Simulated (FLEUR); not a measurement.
# Collinear magnetic orders of Mn3GaC with FLEUR

A self-consistent run ends on one state, which hangs on the start. Several orders of Mn3GaC are started in FLEUR and their energies compared.

Calculated with FLEUR MaX-R8.1; PBE; all-electron FLAPW, Dirac cores, scalar-relativistic bands.

## Step 1: Starting point

The structure is cubic, space group Pm-3m (No. 221). The conventional cell has a = 3.896 Å, b = 3.896 Å, c = 3.896 Å, α = 90.00°, β = 90.00°, γ = 90.00°. Mn has 2 C at 1.95 Å and 8 Mn at 2.75 Å and 4 Ga at 2.75 Å nearest. Nearest to Ga lie 12 Mn at 2.75 Å. C has 6 Mn at 1.95 Å nearest. Farther neighbours are not listed.

Coordinates:

```cif
data_structure
_symmetry_space_group_name_H-M 'P 1'
_symmetry_Int_Tables_number 1
_cell_length_a 3.8960
_cell_length_b 3.8960
_cell_length_c 3.8960
_cell_angle_alpha 90.000
_cell_angle_beta 90.000
_cell_angle_gamma 90.000
_cell_volume 59.14
loop_
_atom_site_label
_atom_site_type_symbol
_atom_site_fract_x
_atom_site_fract_y
_atom_site_fract_z
_atom_site_occupancy
Mn1 Mn 0.00000 0.50000 0.50000 1
Mn2 Mn 0.50000 0.00000 0.50000 1
Mn3 Mn 0.50000 0.50000 0.00000 1
Ga4 Ga 0.00000 0.00000 0.00000 1
C5 C 0.50000 0.50000 0.50000 1
```

## Step 2: Order 1, typed as ferro +++

The parallel start comes first: it shows whether parallel moments hold.

inpgen writes inp.xml from crystal.txt; cutoffs, mixing, functional, smearing and local orbitals are then set in the file. The k list default-1 (kpts.xml, not shown) is a Γ-centred 8×8×8 mesh; where the ranks do not divide the number of points, some are split in two of half the weight.

inp.xml

```
<?xml version="1.0" encoding="UTF-8" standalone="no"?>
<fleurInput fleurInputVersion="0.39">
   <comment>
      Mn3GaC
   </comment>
   <calculationSetup>
      <cutoffs Kmax="4.4" Gmax="13.2" GmaxXC="13.2" numbands="0"/>
      <scfLoop itmax="90" minDistance="0.00002" maxIterBroyd="15" imix="Anderson" alpha="0.05" precondParam="0.0" spinf="2.0" sdNocoIR="T"/>
      <coreElectrons ctail="T" frcor="F" kcrel="0" coretail_lmax="0"/>
      <xcFunctional name="pbe" relativisticCorrections="F"/>
      <magnetism jspins="2"/>
      <soc l_soc="F" theta="0.0" phi="0.0" spav="F"/>
      <expertModes spex="0" secvar="F"/>
      <geometryOptimization l_f="F" forcealpha="1.0" forcemix="BFGS" epsdisp="0.00001" epsforce="0.00001"/>
      <ldaU l_linMix="F" mixParam="0.05" spinf="1.0"/>
   </calculationSetup>
   <cell>
      <bzIntegration valenceElectrons="62.0" mode="hist" fermiSmearingEnergy="0.00183747">
         <kPointListSelection listName="default-1"/>
         <xi:include xmlns:xi="http://www.w3.org/2001/XInclude" href="kpts.xml"> </xi:include>
      </bzIntegration>
      <xi:include xmlns:xi="http://www.w3.org/2001/XInclude" href="sym.xml"> </xi:include>
      <bulkLattice scale="1.0">
         <bravaisMatrix>
            <row-1>    7.3623729814415997     0.0000000000000000     0.0000000000000000</row-1>
            <row-2>    0.0000000000000000     7.3623729814415997     0.0000000000000000</row-2>
            <row-3>    0.0000000000000000     0.0000000000000000     7.3623729814415997</row-3>
         </bravaisMatrix>
      </bulkLattice>
   </cell>
   <atomSpecies>
      <species name="Manganese 3.502" element="Mn" atomicNumber="25">
         <mtSphere radius="2.29" gridPoints="757" logIncrement="0.016"/>
         <atomicCutoffs lmax="8" lnonsphr="6"/>
         <electronConfig flipSpins="F">
            <coreConfig>(1s1/2) (2s1/2) (2p1/2) (2p3/2)</coreConfig>
            <valenceConfig>(3s1/2) (3p1/2) (3p3/2) (4s1/2) (3d3/2) (3d5/2)</valenceConfig>
            <stateOccupation state="(3d3/2)" spinUp="1.251" spinDown="0.749"/>
            <stateOccupation state="(3d5/2)" spinUp="3.0" spinDown="0.0"/>
         </electronConfig>
         <energyParameters s="4" p="4" d="3" f="4"/>
         <lo type="SCLO" l="0" n="3" eDeriv="0"/>
         <lo type="SCLO" l="1" n="3" eDeriv="0"/>
      </species>
      <species name="Gallium (Ga)" element="Ga" atomicNumber="31">
         <mtSphere radius="2.78" gridPoints="919" logIncrement="0.014"/>
         <atomicCutoffs lmax="10" lnonsphr="8"/>
         <electronConfig flipSpins="F">
            <coreConfig>(1s1/2) (2s1/2) (2p1/2) (2p3/2) (3s1/2) (3p1/2) (3p3/2)</coreConfig>
            <valenceConfig>(4s1/2) (3d3/2) (3d5/2) (4p1/2) (4p3/2)</valenceConfig>
            <stateOccupation state="(4p1/2)" spinUp="0.166667" spinDown="0.166667"/>
            <stateOccupation state="(4p3/2)" spinUp="0.333333" spinDown="0.333333"/>
         </electronConfig>
         <energyParameters s="4" p="4" d="3" f="4"/>
      </species>
      <species name="Carbon (C)" element="C" atomicNumber="6">
         <mtSphere radius="1.3" gridPoints="431" logIncrement="0.024"/>
         <atomicCutoffs lmax="6" lnonsphr="4"/>
         <electronConfig flipSpins="F">
            <coreConfig>(1s1/2)</coreConfig>
            <valenceConfig>(2s1/2) (2p1/2) (2p3/2)</valenceConfig>
            <stateOccupation state="(2p1/2)" spinUp="0.333333" spinDown="0.333333"/>
            <stateOccupation state="(2p3/2)" spinUp="0.666667" spinDown="0.666667"/>
         </electronConfig>
         <energyParameters s="2" p="2" d="3" f="4"/>
      </species>
   </atomSpecies>
   <atomGroups>
      <atomGroup species="Manganese 3.502">
         <relPos label="                   1">.0000000000 1.000/2.000 1.000/2.000</relPos>
         <relPos label="                   2">1.000/2.000 .0000000000 1.000/2.000</relPos>
         <relPos label="                   3">1.000/2.000 1.000/2.000 .0000000000</relPos>
         <force calculate="T" relaxXYZ="TTT"/>
      </atomGroup>
      <atomGroup species="Gallium (Ga)">
         <relPos label="                   4">.0000000000 .0000000000 .0000000000</relPos>
         <force calculate="T" relaxXYZ="TTT"/>
      </atomGroup>
      <atomGroup species="Carbon (C)">
         <relPos label="                   5">1.000/2.000 1.000/2.000 1.000/2.000</relPos>
         <force calculate="T" relaxXYZ="TTT"/>
      </atomGroup>
   </atomGroups>
   <output dos="F" band="F" slice="F">
      <bandDOS minEnergy="-.5*Htr" maxEnergy="0.5*Htr" sigma="0.015" storeEVData="T"/>
      <plotting iplot="0" polar="F">
         <plot TwoD="T" vec1="  1.0  0.0  0.0" vec2="  0.0  1.0  0.0" vec3="  0.0  0.0  1.0" zero="  0.0  0.0  0.0" file="plot"/>
      </plotting>
      <moessbauerParams electricFieldGradient="F" isomerShift="F" coreHyperfine="F" valenceHyperfine="F"/>
   </output>
</fleurInput>
```

crystal.txt

```
Mn3GaC
&input film=F cartesian=F /
3.89600000000  0.00000000000  0.00000000000
0.00000000000  3.89600000000  0.00000000000
0.00000000000  0.00000000000  3.89600000000
1.8897261246
1.0 1.0 1.0

5
25 0.00000000000  0.50000000000  0.50000000000 : 3.502
25 0.50000000000  0.00000000000  0.50000000000 : 3.502
25 0.50000000000  0.50000000000  0.00000000000 : 3.502
31 0.00000000000  0.00000000000  0.00000000000
6 0.50000000000  0.50000000000  0.50000000000

&kpt div1=8 div2=8 div3=8 gamma=T /
```

Started as:

```console
$ OMP_NUM_THREADS=1 inpgen -f crystal.txt > inpgen.log  # inp.xml is then edited as shown
$ OMP_NUM_THREADS=1 mpirun -n 2 fleur_MPI > fleur.log
```

Log:

```text
Welcome to FLEUR        (www.flapw.de)
      MaX-Release 8.1          (www.max-centre.eu)

 ========== k-point set info ==========
 Selected k-point list: default-1
 k-point list type: mesh
 0 x 0 x 0
 Number of k points: 36

 ------------Calculation Setup---------------------------
 Number of MPI-tasks      :            2
 Number of PE/node        :            2
 Number of OMP-threads    :            1
 k-points in parallel     :            2
 pe's per k-point         :            1
 No of k-point loops      :           18
 Eigenvalue solver        :       lapack
 Number of basis functions:          622
 Approximate size of matrices (H+S) per k-point:         0.006 GB
 --------------------------------------------------------
 Iteration:     1   Distance:      22.57227515 me/bohr^3
 Iteration:     2   Distance:      18.97884121 me/bohr^3
 Iteration:     3   Distance:       9.83001858 me/bohr^3
 Iteration:     4   Distance:       9.57274212 me/bohr^3
 Iteration:     5   Distance:       7.76359772 me/bohr^3
 Iteration:     6   Distance:       5.98541831 me/bohr^3
 Iteration:     7   Distance:       5.30162060 me/bohr^3
 Iteration:     8   Distance:       5.12758410 me/bohr^3
 Iteration:     9   Distance:       4.97268256 me/bohr^3
 Iteration:    10   Distance:       1.35888817 me/bohr^3
[... 20 iterations left out ...]
 Iteration:    31   Distance:       0.00138225 me/bohr^3
 Iteration:    32   Distance:       0.00084257 me/bohr^3
 Iteration:    33   Distance:       0.00046461 me/bohr^3
 Iteration:    34   Distance:       0.00032060 me/bohr^3
 Iteration:    35   Distance:       0.00024315 me/bohr^3
 Iteration:    36   Distance:       0.00006499 me/bohr^3
 Iteration:    37   Distance:       0.00002387 me/bohr^3
 Iteration:    38   Distance:       0.00003793 me/bohr^3
 Iteration:    39   Distance:       0.00002857 me/bohr^3
 Iteration:    40   Distance:       0.00000221 me/bohr^3

 ********************************************************************
 Run finished successfully
 Stop message:
   all done
 ********************************************************************

--- out.xml (last complete iteration) ---
<iteration numberForCurrentRun="   40" overallNumber="   40">
         [... left out ...]
         <bandgap value="0.0305774895" units="eV"/>
         <sumValenceSingleParticleEnergies value="-31.4716135739" units="Htr"/>
         <FermiEnergy value="0.4342479478" units="Htr"/>
         <valenceDensity>
            <mtCharges spin="1">
               <mtCharge atomType="1" total="7.9207704" s="1.1472289" p="3.1812179" d="3.5687162" f="0.0180082"/>
               <mtCharge atomType="2" total="6.2539362" s="0.5545946" p="0.5892408" d="5.0603016" f="0.0345919"/>
               <mtCharge atomType="3" total="0.8654329" s="0.3194345" p="0.5361358" d="0.0088943" f="0.0008514"/>
            </mtCharges>
            <mtCharges spin="2">
               <mtCharge atomType="1" total="5.9187224" s="1.1411954" p="3.1809451" d="1.5716343" f="0.0189275"/>
               <mtCharge atomType="2" total="6.4180783" s="0.5965037" p="0.7513108" d="5.0399396" f="0.0229119"/>
               <mtCharge atomType="3" total="0.9794271" s="0.3332068" p="0.6388353" d="0.0067642" f="0.0005651"/>
            </mtCharges>
            <spinDependentCharge spin="1" total="33.8719507" interstitial="2.9902705" mtSpheres="30.8816802"/>
            <spinDependentCharge spin="2" total="28.1280493" interstitial="2.9743768" mtSpheres="25.1536725"/>
            <totalCharge value="62.0000000000"/>
         </valenceDensity>
         [... left out ...]
         <allElectronCharges>
            <spinDependentCharge spin="1" total="58.8719507" interstitial="2.9904487" mtSpheres="55.8815020"/>
            <spinDependentCharge spin="2" total="53.1280493" interstitial="2.9745569" mtSpheres="50.1534924"/>
            <totalCharge value="111.9999999843"/>
         </allElectronCharges>
         <magneticMomentsInMTSpheres units="muBohr">
            <globalMagMoment atomType="1" vec="0.00000   0.00000   2.00205"/>
            <localMagMoment atomType="1" vec="0.00000   0.00000   2.00205"/>
            <globalMagMoment atomType="2" vec="0.00000   0.00000  -0.16414"/>
            <localMagMoment atomType="2" vec="0.00000   0.00000  -0.16414"/>
            <globalMagMoment atomType="3" vec="0.00000   0.00000  -0.11399"/>
            <localMagMoment atomType="3" vec="0.00000   0.00000  -0.11399"/>
         </magneticMomentsInMTSpheres>
         <moessbauerParams unitsHFF="kG" unitsIS="e/bohr^3" unitsEFG="Htr/bohr^2">
         </moessbauerParams>
         <totalEnergy value="    -5458.2015456565" units="Htr">
            <sumOfEigenvalues value="    -3136.6979908169">
               <coreElectrons value="-3105.2263772430"/>
               <valenceElectrons value="-31.4716135739"/>
            </sumOfEigenvalues>
            <densityCoulombPotentialIntegral value="-8367.8296495225"/>
            <densityEffectivePotentialIntegral value="-8676.8806392485"/>
            <chargeDenXCDenIntegral value="-238.0731347901"/>
            <FockExchangeEnergyValence value="0.0000000000"/>
            <FockExchangeEnergyCore value="0.0000000000"/>
            <atomTypeDependentContributions atomType="1">
               <electronNucleiInteractionDifferentMTs value="4143.3413146026"/>
               <MadelungTerm value="-32.6545623277"/>
            </atomTypeDependentContributions>
            <atomTypeDependentContributions atomType="2">
               <electronNucleiInteractionDifferentMTs value="2345.6366320504"/>
               <MadelungTerm value="-8.7490922350"/>
            </atomTypeDependentContributions>
            <atomTypeDependentContributions atomType="3">
               <electronNucleiInteractionDifferentMTs value="41.0866806781"/>
               <MadelungTerm value="-4.9279526429"/>
            </atomTypeDependentContributions>
            <tkbTimesEntropy value="0.0018267123"/>
            <freeEnergy value="-5458.2033723688"/>
            <extrapolationTo0K value="-5458.2024590126"/>
         </totalEnergy>
         <densityConvergence units="me/bohr^3">
            <chargeDensity spin="1" distance="0.0000014500"/>
            <chargeDensity spin="2" distance="0.0000010988"/>
            <overallChargeDensity distance="0.0000013192"/>
            <spinDensity distance="0.0000022090"/>
         </densityConvergence>
      </iteration>
```

Elapsed: 4.3 min, on 2 MPI ranks of Arm Neoverse V1, shared host; peak memory 0.18 GiB; 8.6 min of CPU time.

Spin moment in the muffin-tin sphere by atom:

| atom | spin moment in the muffin-tin sphere (μB) |
| --- | --- |
| Mn1 | 2.00 |
| Mn2 | 2.00 |
| Mn3 | 2.00 |
| Ga4 | -0.16 |
| C5 | -0.11 |

Read from the output:

- free energy: -148525.2802 eV
- program's band gap on this mesh (in a metal only a level spacing): 0.03058 eV
- magnetization: 5.744 μB
- final state: ferromagnetic, with opposed induced moments

After 40 cycles the largest moment stands at 2.00 μB.

## Step 3: Start 2: ferri ++-

Another pattern of signs weighs the neighbour shells otherwise.

inp.xml: that of step 2 with these lines changed.

```diff
@@ -44,2 +44,15 @@
       </species>
+      <species name="Manganese -3.502" element="Mn" atomicNumber="25">
+         <mtSphere radius="2.29" gridPoints="757" logIncrement="0.016"/>
+         <atomicCutoffs lmax="8" lnonsphr="6"/>
+         <electronConfig flipSpins="F">
+            <coreConfig>(1s1/2) (2s1/2) (2p1/2) (2p3/2)</coreConfig>
+            <valenceConfig>(3s1/2) (3p1/2) (3p3/2) (4s1/2) (3d3/2) (3d5/2)</valenceConfig>
+            <stateOccupation state="(3d3/2)" spinUp="0.749" spinDown="1.251"/>
+            <stateOccupation state="(3d5/2)" spinUp="0.0" spinDown="3.0"/>
+         </electronConfig>
+         <energyParameters s="4" p="4" d="3" f="4"/>
+         <lo type="SCLO" l="0" n="3" eDeriv="0"/>
+         <lo type="SCLO" l="1" n="3" eDeriv="0"/>
+      </species>
       <species name="Gallium (Ga)" element="Ga" atomicNumber="31">
@@ -71,2 +84,5 @@
          <relPos label="                   2">1.000/2.000 .0000000000 1.000/2.000</relPos>
+         <force calculate="T" relaxXYZ="TTT"/>
+      </atomGroup>
+      <atomGroup species="Manganese -3.502">
          <relPos label="                   3">1.000/2.000 1.000/2.000 .0000000000</relPos>
```

crystal.txt: that of step 2 with these lines changed.

```diff
@@ -11,3 +11,3 @@
 25 0.50000000000  0.00000000000  0.50000000000 : 3.502
-25 0.50000000000  0.50000000000  0.00000000000 : 3.502
+25 0.50000000000  0.50000000000  0.00000000000 : -3.502
 31 0.00000000000  0.00000000000  0.00000000000
```

Log:

```text
[banner, memory and clock lines left out]
Welcome to FLEUR        (www.flapw.de)
      MaX-Release 8.1          (www.max-centre.eu)

 ========== k-point set info ==========
 Selected k-point list: default-1
 k-point list type: mesh
 0 x 0 x 0
 Number of k points: 76

 ------------Calculation Setup---------------------------
 Number of PE/node        :            2
 Number of OMP-threads    :            1
 k-points in parallel     :            2
 pe's per k-point         :            1
 No of k-point loops      :           38
 Eigenvalue solver        :       lapack
 Number of basis functions:          622
 Approximate size of matrices (H+S) per k-point:         0.006 GB
 Iteration:     1   Distance:      23.26016191 me/bohr^3
 Iteration:     2   Distance:      19.48444478 me/bohr^3
 Iteration:     3   Distance:      10.35619785 me/bohr^3
 Iteration:     4   Distance:       9.99500353 me/bohr^3
 Iteration:     5   Distance:       8.71300145 me/bohr^3
 Iteration:     6   Distance:       7.51874485 me/bohr^3
 Iteration:     7   Distance:       5.73273326 me/bohr^3
 Iteration:     8   Distance:       5.11809434 me/bohr^3
 Iteration:     9   Distance:       5.18540686 me/bohr^3
 Iteration:    10   Distance:       5.19566025 me/bohr^3
[... 24 iterations left out ...]
 Iteration:    35   Distance:       0.00297856 me/bohr^3
 Iteration:    36   Distance:       0.00235056 me/bohr^3
 Iteration:    37   Distance:       0.00106228 me/bohr^3
 Iteration:    38   Distance:       0.00042488 me/bohr^3
 Iteration:    39   Distance:       0.00025878 me/bohr^3
 Iteration:    40   Distance:       0.00009508 me/bohr^3
 Iteration:    41   Distance:       0.00004710 me/bohr^3
 Iteration:    42   Distance:       0.00003170 me/bohr^3
 Iteration:    43   Distance:       0.00002093 me/bohr^3
 Iteration:    44   Distance:       0.00001911 me/bohr^3

 ********************************************************************
 Run finished successfully
 Stop message:
   all done
 ********************************************************************

--- out.xml (last complete iteration) ---
<iteration numberForCurrentRun="   44" overallNumber="   44">
         [... left out ...]
         <bandgap value="0.0050971472" units="eV"/>
         <sumValenceSingleParticleEnergies value="-31.3794395909" units="Htr"/>
         <FermiEnergy value="0.4346814807" units="Htr"/>
         <valenceDensity>
            <mtCharges spin="1">
               <mtCharge atomType="1" total="7.7060500" s="1.1544583" p="3.1904889" d="3.3374400" f="0.0181437"/>
               <mtCharge atomType="2" total="5.6781481" s="1.1318674" p="3.1736266" d="1.3474140" f="0.0189328"/>
               <mtCharge atomType="3" total="6.3180535" s="0.5747095" p="0.6480601" d="5.0536304" f="0.0297656"/>
               <mtCharge atomType="4" total="0.9152754" s="0.3241957" p="0.5820361" d="0.0082351" f="0.0007226"/>
            </mtCharges>
            <mtCharges spin="2">
               <mtCharge atomType="1" total="6.1293257" s="1.1372504" p="3.1780907" d="1.7887858" f="0.0190463"/>
               <mtCharge atomType="2" total="8.1381721" s="1.1644598" p="3.1997602" d="3.7502094" f="0.0183125"/>
               <mtCharge atomType="3" total="6.3693705" s="0.5865685" p="0.6951766" d="5.0489056" f="0.0280173"/>
               <mtCharge atomType="4" total="0.9327667" s="0.3261685" p="0.5976262" d="0.0081647" f="0.0007264"/>
            </mtCharges>
            <spinDependentCharge spin="1" total="31.3069565" interstitial="2.9833795" mtSpheres="28.3235770"/>
            <spinDependentCharge spin="2" total="30.6930435" interstitial="2.9940828" mtSpheres="27.6989607"/>
            <totalCharge value="62.0000000000"/>
         </valenceDensity>
         [... left out ...]
         <magneticMomentsInMTSpheres units="muBohr">
            <globalMagMoment atomType="1" vec="0.00000   0.00000   1.57672"/>
            <localMagMoment atomType="1" vec="0.00000   0.00000   1.57672"/>
            <globalMagMoment atomType="2" vec="0.00000   0.00000  -2.46002"/>
            <localMagMoment atomType="2" vec="0.00000   0.00000  -2.46002"/>
            <globalMagMoment atomType="3" vec="0.00000   0.00000  -0.05132"/>
            <localMagMoment atomType="3" vec="0.00000   0.00000  -0.05132"/>
            <globalMagMoment atomType="4" vec="0.00000   0.00000  -0.01749"/>
            <localMagMoment atomType="4" vec="0.00000   0.00000  -0.01749"/>
         </magneticMomentsInMTSpheres>
         [... left out ...]
         <totalEnergy value="    -5458.2003641012" units="Htr">
            <sumOfEigenvalues value="    -3136.5509833106">
               <coreElectrons value="-3105.1715437197"/>
               <valenceElectrons value="-31.3794395909"/>
            </sumOfEigenvalues>
            <densityCoulombPotentialIntegral value="-8367.7075442365"/>
            <densityEffectivePotentialIntegral value="-8676.7289296840"/>
            <chargeDenXCDenIntegral value="-238.0516727562"/>
            <FockExchangeEnergyValence value="0.0000000000"/>
            <FockExchangeEnergyCore value="0.0000000000"/>
         [... left out ...]
            <tkbTimesEntropy value="0.0011582141"/>
            <freeEnergy value="-5458.2015223153"/>
            <extrapolationTo0K value="-5458.2009432083"/>
         </totalEnergy>
         <densityConvergence units="me/bohr^3">
            <chargeDensity spin="1" distance="0.0000106705"/>
            <chargeDensity spin="2" distance="0.0000092146"/>
            <overallChargeDensity distance="0.0000056802"/>
            <spinDensity distance="0.0000191122"/>
         </densityConvergence>
      </iteration>
```

Run time: 9.8 min. Hardware: 2 MPI ranks; peak memory 0.22 GiB.

Spin moment in the muffin-tin sphere by atom:

| atom | spin moment in the muffin-tin sphere (μB) |
| --- | --- |
| Mn1 | 1.58 |
| Mn2 | 1.58 |
| Mn3 | -2.46 |
| Ga4 | -0.05 |
| C5 | -0.02 |

Read from the output:

- free energy: -148525.2298 eV
- program's band gap on this mesh (in a metal only a level spacing): 0.005097 eV
- magnetization: 0.6139 μB
- final state: ferrimagnetic

It lies 16.8 meV a seeded atom over the first start, and its largest moment is 2.46 μB against 2.00 μB.

(Part 1 of 2 ends here.)

[Logs and program files are shortened in this print: banners, set-up blocks, solver, clock and traceback lines can be left out without a mark of their own.]

[Logs are printed without paths, hosts, clocks, repeated set-up lines and the standing remarks that a program may print on its own settings, such as how far it seeks lower states.]

[Hosts, paths, dates, database ids (printed as entryN), source tags and the programs' standing remarks are cut or masked in the printed files.]

[Where a cell is said to come from a database of computed structures, the database is the Materials Project.]
